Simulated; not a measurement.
# Collinear magnetic orders of Fe2As

Does Fe2As prefer parallel or opposed moments?

Calculated with an electronic-structure code; PBE; plane-wave spin-polarised DFT, collinear, default PAW files, self-consistent single point.

Most raw output is cut from this account.

The database entry behind the starting cell is an old determination (1935), so it need not match the best structure at ambient conditions.

In doubt: couplings from runs with rigid moments are approximate, which bears on exchange couplings and what follows from them.

**1. The starting structure**

Symmetry: P4/nmm, No. 129, tetragonal system. The conventional cell has a = 3.627 Å, b = 3.627 Å, c = 5.973 Å, α = 90.00°, β = 90.00°, γ = 90.00°. Fe has 4 As at 2.41 Å and 8 Fe at 2.56 to 2.68 Å nearest. Fe has 5 As at 2.42 to 2.59 Å and 4 Fe at 2.68 Å nearest. Nearest to As lie 9 Fe at 2.41 to 2.59 Å. Farther neighbours are not listed.

**2. Start 1: ferro ++++**

A self-consistent run from these starting moments shows which magnetic state they lead to.

All moments start parallel, the simplest order.

The input, input.yaml:

```yaml
crystal:
  lattice:
    - [3.627, 0.0, 0.0]
    - [0.0, 3.627, 0.0]
    - [0.0, 0.0, 5.973]
  atoms:
    - { symbol: Fe, position: [0.0, 0.0, 0.0], spin: 2.8 }
    - { symbol: Fe, position: [0.5, 0.5, 0.0], spin: 2.8 }
    - { symbol: Fe, position: [0.0, 0.5, 0.33], spin: 2.8 }
    - { symbol: Fe, position: [0.5, 0.0, 0.67], spin: 2.8 }
    - { symbol: As, position: [0.0, 0.5, 0.735] }
    - { symbol: As, position: [0.5, 0.0, 0.265] }
magnetization:
  spin_polarized: true
kpoints:
  mp_grid: { grid: [12, 12, 8] }
hamiltonian:
  xc: pbe
scf:
  occupations: { method: fermi_dirac, width: 0.1 }
  lower_state_search: "off"
checkpoint:
  write: ground.run
  compress: false
  write_wavefunctions: false
  write_every: 100000
```

The run is started by

```bash
dft run input.yaml --threads 4 --pin off --max-ram 8192MiB --backend cpu --events-out ev --progress --plain --runs-dir out
```

The job ended after 46 s (4 threads of Arm Neoverse V1, shared host; peak memory 1.1 GiB).

Site moment by atom:

```csv
atom,site moment (μB)
Fe1,1.09
Fe2,1.09
Fe3,2.32
Fe4,2.32
As5,-0.05
As6,-0.05
```

The run ends ferromagnetic, with moments up to 2.32 μB.

**3. Order 2, typed as antiferro q=(0,1/2,0) +−+−+−−+**

Wavevectors q are in fractions of the reciprocal vectors of the first cell as typed.

Opposed moments come next; the k mesh has the same density, so that energies compare.

This order needs a doubled cell of 12 atoms.

input.yaml, the sections that differ from step 2:

```yaml
crystal:
  lattice:
    - [3.627, 0.0, 0.0]
    - [0.0, 7.254, 0.0]
    - [0.0, 0.0, 5.973]
  atoms:
    - { symbol: Fe, position: [0.0, 0.0, 0.0], spin: 2.8 }
    - { symbol: Fe, position: [0.0, 0.5, 0.0], spin: -2.8 }
    - { symbol: Fe, position: [0.5, 0.25, 0.0], spin: 2.8 }
    - { symbol: Fe, position: [0.5, 0.75, 0.0], spin: -2.8 }
    - { symbol: Fe, position: [0.0, 0.25, 0.33], spin: 2.8 }
    - { symbol: Fe, position: [0.0, 0.75, 0.33], spin: -2.8 }
    - { symbol: Fe, position: [0.5, 0.0, 0.67], spin: -2.8 }
    - { symbol: Fe, position: [0.5, 0.5, 0.67], spin: 2.8 }
    - { symbol: As, position: [0.0, 0.25, 0.735] }
    - { symbol: As, position: [0.0, 0.75, 0.735] }
    - { symbol: As, position: [0.5, 0.0, 0.265] }
    - { symbol: As, position: [0.5, 0.5, 0.265] }
kpoints:
  mp_grid: { grid: [12, 6, 8] }
# magnetization, hamiltonian, scf, checkpoint: as in step 2
```

Elapsed: 4.9 min, on 4 threads; peak memory 3.6 GiB.

Site moment by atom:

```csv
atom,site moment (μB)
Fe1,1.22
Fe2,-1.22
Fe3,1.52
Fe4,-1.52
Fe5,2.36
Fe6,-2.36
Fe7,-2.28
Fe8,2.28
As9,-0.02
As10,0.02
As11,0.00
As12,0.00
```

The run ends antiferromagnetic, with moments up to 2.36 μB, 31.8 meV an atom above the first run in free energy.

**4. Run 3 (antiferro q=(0,1/2,0) +−+−+−+−)**

This order needs a doubled cell of 12 atoms.

Edit input.yaml of step 3 so:

```diff
@@ -12,4 +12,4 @@
     - { symbol: Fe, position: [0.0, 0.75, 0.33], spin: -2.8 }
-    - { symbol: Fe, position: [0.5, 0.0, 0.67], spin: -2.8 }
-    - { symbol: Fe, position: [0.5, 0.5, 0.67], spin: 2.8 }
+    - { symbol: Fe, position: [0.5, 0.0, 0.67], spin: 2.8 }
+    - { symbol: Fe, position: [0.5, 0.5, 0.67], spin: -2.8 }
     - { symbol: As, position: [0.0, 0.25, 0.735] }
```

It took 2.2 min on 4 threads; peak memory 3.7 GiB.

Site moment by atom:

```csv
atom,site moment (μB)
Fe1,1.37
Fe2,-1.37
Fe3,1.37
Fe4,-1.37
Fe5,2.29
Fe6,-2.29
Fe7,2.29
Fe8,-2.29
As9,-0.02
As10,0.02
As11,-0.02
As12,0.02
```

The run ends antiferromagnetic, with moments up to 2.29 μB, 36.4 meV an atom above the first run in free energy.

**5. Start 4: antiferro q=(0,1/2,0) +−+−−+−+**

This order needs a doubled cell of 12 atoms.

input.yaml, the sections that differ from step 4:

```yaml
crystal:
  lattice:
    - [3.627, 0.0, 0.0]
    - [0.0, 7.254, 0.0]
    - [0.0, 0.0, 5.973]
  atoms:
    - { symbol: Fe, position: [0.0, 0.0, 0.0], spin: 2.8 }
    - { symbol: Fe, position: [0.0, 0.5, 0.0], spin: -2.8 }
    - { symbol: Fe, position: [0.5, 0.25, 0.0], spin: 2.8 }
    - { symbol: Fe, position: [0.5, 0.75, 0.0], spin: -2.8 }
    - { symbol: Fe, position: [0.0, 0.25, 0.33], spin: -2.8 }
    - { symbol: Fe, position: [0.0, 0.75, 0.33], spin: 2.8 }
    - { symbol: Fe, position: [0.5, 0.0, 0.67], spin: -2.8 }
    - { symbol: Fe, position: [0.5, 0.5, 0.67], spin: 2.8 }
    - { symbol: As, position: [0.0, 0.25, 0.735] }
    - { symbol: As, position: [0.0, 0.75, 0.735] }
    - { symbol: As, position: [0.5, 0.0, 0.265] }
    - { symbol: As, position: [0.5, 0.5, 0.265] }
# magnetization, kpoints, hamiltonian, scf, checkpoint: as in step 4
```

The job ended after 2 min (4 threads; peak memory 3.7 GiB; 8.1 min of CPU time).

The run ends antiferromagnetic, with moments up to 2.32 μB, 45.7 meV an atom above the first run in free energy.

**6. Start 5: antiferro q=(0,0,1/2) +−−++−+−**

This order needs a doubled cell of 12 atoms.

This run holds the same structure in another cell (b 7.254 → 3.627 Å, c 5.973 → 11.946 Å).

input.yaml, the sections that differ from step 5:

```yaml
crystal:
  lattice:
    - [3.627, 0.0, 0.0]
    - [0.0, 3.627, 0.0]
    - [0.0, 0.0, 11.946]
  atoms:
    - { symbol: Fe, position: [0.0, 0.0, 0.0], spin: 2.8 }
    - { symbol: Fe, position: [0.0, 0.0, 0.5], spin: -2.8 }
    - { symbol: Fe, position: [0.5, 0.5, 0.0], spin: -2.8 }
    - { symbol: Fe, position: [0.5, 0.5, 0.5], spin: 2.8 }
    - { symbol: Fe, position: [0.0, 0.5, 0.165], spin: 2.8 }
    - { symbol: Fe, position: [0.0, 0.5, 0.665], spin: -2.8 }
    - { symbol: Fe, position: [0.5, 0.0, 0.335], spin: 2.8 }
    - { symbol: Fe, position: [0.5, 0.0, 0.835], spin: -2.8 }
    - { symbol: As, position: [0.0, 0.5, 0.3675] }
    - { symbol: As, position: [0.0, 0.5, 0.8675] }
    - { symbol: As, position: [0.5, 0.0, 0.1325] }
    - { symbol: As, position: [0.5, 0.0, 0.6325] }
kpoints:
  mp_grid: { grid: [12, 12, 4] }
# magnetization, hamiltonian, scf, checkpoint: as in step 5
```

Wall time 1.8 min (4 threads); peak memory 3.1 GiB.

The run ends antiferromagnetic, with moments up to 2.36 μB, 69.3 meV an atom above the first run in free energy.

**7. Start 6: antiferro q=(0,0,1/2) +−+−−++−**

This order needs a doubled cell of 12 atoms.

input.yaml, the sections that differ from step 6:

```yaml
crystal:
  lattice:
    - [3.627, 0.0, 0.0]
    - [0.0, 3.627, 0.0]
    - [0.0, 0.0, 11.946]
  atoms:
    - { symbol: Fe, position: [0.0, 0.0, 0.0], spin: 2.8 }
    - { symbol: Fe, position: [0.0, 0.0, 0.5], spin: -2.8 }
    - { symbol: Fe, position: [0.5, 0.5, 0.0], spin: 2.8 }
    - { symbol: Fe, position: [0.5, 0.5, 0.5], spin: -2.8 }
    - { symbol: Fe, position: [0.0, 0.5, 0.165], spin: -2.8 }
    - { symbol: Fe, position: [0.0, 0.5, 0.665], spin: 2.8 }
    - { symbol: Fe, position: [0.5, 0.0, 0.335], spin: 2.8 }
    - { symbol: Fe, position: [0.5, 0.0, 0.835], spin: -2.8 }
    - { symbol: As, position: [0.0, 0.5, 0.3675] }
    - { symbol: As, position: [0.0, 0.5, 0.8675] }
    - { symbol: As, position: [0.5, 0.0, 0.1325] }
    - { symbol: As, position: [0.5, 0.0, 0.6325] }
# magnetization, kpoints, hamiltonian, scf, checkpoint: as in step 6
```

Elapsed: 5.6 min, on 4 threads; peak memory 5.1 GiB.

Residual by cycle:

cycle, log10 residual and a bar from the least value:
```
        1        1.7 ##############################
        7       -2.2 
       14       -1.7 ####
       20       -0.7 ###########
       26       -0.9 ##########
       32       -0.7 ###########
       39       -0.8 ###########
       45       -0.6 ############
       51       -0.8 ##########
       57       -0.7 ###########
       64       -0.1 ################
       70       -1.2 #######
```

The run was cut off at its time limit.

After 70 cycles the residual stands at 0.061.

**8. The states side by side**

Lowest of the starts tried; no proof of the ground state. Ranking, by row:

```csv
typed order,final state,order kept,energy over the lowest (meV an atom),energy (meV a magnetic atom),largest moment (μB),net moment (μB a cell),atoms
ferro ++++,ferromagnetic,yes,0,0,2.318,6.657,6
"antiferro q=(0,1/2,0) +-+-+--+",antiferromagnetic,yes,31.78,47.67,2.362,0,12
"antiferro q=(0,1/2,0) +-+-+-+-",antiferromagnetic,yes,36.43,54.65,2.291,0,12
"antiferro q=(0,1/2,0) +-+--+-+",antiferromagnetic,yes,45.72,68.58,2.319,0,12
"antiferro q=(0,0,1/2) +--++-+-",antiferromagnetic,yes,69.31,104,2.356,0,12
```

**9. Do the couplings give these energies?**

Couplings from a run on the lowest state (rigid moments), the nearest shells, then any above a tenth of the largest J:

```csv
pair,distance (Å),mean J (meV),range within the shell (meV)
Fe–Fe,2.56,8.03,0
Fe–Fe,2.68,3.50,0
Fe–Fe,3.27,-3.22,0
Fe–Fe,3.63,-0.234,3.0
Fe–Fe,4.39,-2.67,0
Fe–Fe,4.51,0.973,0
Fe–Fe,4.70,8.90,0
Fe–Fe,5.13,0.499,4.9
Fe–Fe,6.96,1.73,0
```

With E = −Σ J e·e over ordered pairs, summed pair by pair out to 7.69 Å, the orders cost (meV a magnetic atom):

```csv
typed order,self-consistent,from the couplings
ferro ++++,0.0,0.0
"antiferro q=(0,1/2,0) +-+-+--+",47.7,54.1
"antiferro q=(0,1/2,0) +-+-+-+-",54.6,56.4
"antiferro q=(0,1/2,0) +-+--+-+",68.6,51.8
"antiferro q=(0,0,1/2) +--++-+-",104.0,100.8
```

**10. Outcome**

| Item | Value |
| --- | --- |
| lowest state found | ferromagnetic (typed ferro ++++) |
| largest site moment in that state | 2.32 μB |
| net moment a cell in that state | 6.66 μB |
| next state | antiferromagnetic, 47.7 meV a magnetic atom higher |

Of the runs that finished, the ferromagnetic state from the start «ferro ++++» lies lowest, with moments up to 2.32 μB, 48 meV a magnetic atom below the next, an antiferromagnetic state. A coupling run on the lowest state with moments reads a negative rotation (-62 meV a cell at q = (0.00, 0.00, -0.50) of its cell, a point of a coarse mesh), so another order, collinear or not, may lie lower; for orders in the ranking the self-consistent energies outweigh this reading. The couplings rank the orders otherwise than the self-consistent runs; why was not tested. Not in the ranking, since the run did not finish: «antiferro q=(0,0,1/2) +−+−−++−».

Caveats: Only free energies at a smearing of 0.1 eV are compared; with states at the Fermi level the differences shift at zero width. Only 5 distinct end states were reached, which is no proof of the ground state: further patterns and wavevectors are not in the ranking. The cell is a database entry; whether it is the phase that this substance takes at low temperature was not checked, so the results belong to this structure alone. The program's own search for lower states was off in the run that this rests on.

[Logs and program files are shortened in this print: banners, set-up blocks, solver, clock and traceback lines can be left out without a mark of their own.]

[Logs are printed without paths, hosts, clocks, repeated set-up lines and the standing remarks that a program may print on its own settings, such as how far it seeks lower states.]

[Hosts, paths, dates, database ids (printed as entryN), source tags and the programs' standing remarks are cut or masked in the printed files.]

[Where a cell is said to come from a database of computed structures, the database is the Materials Project.]
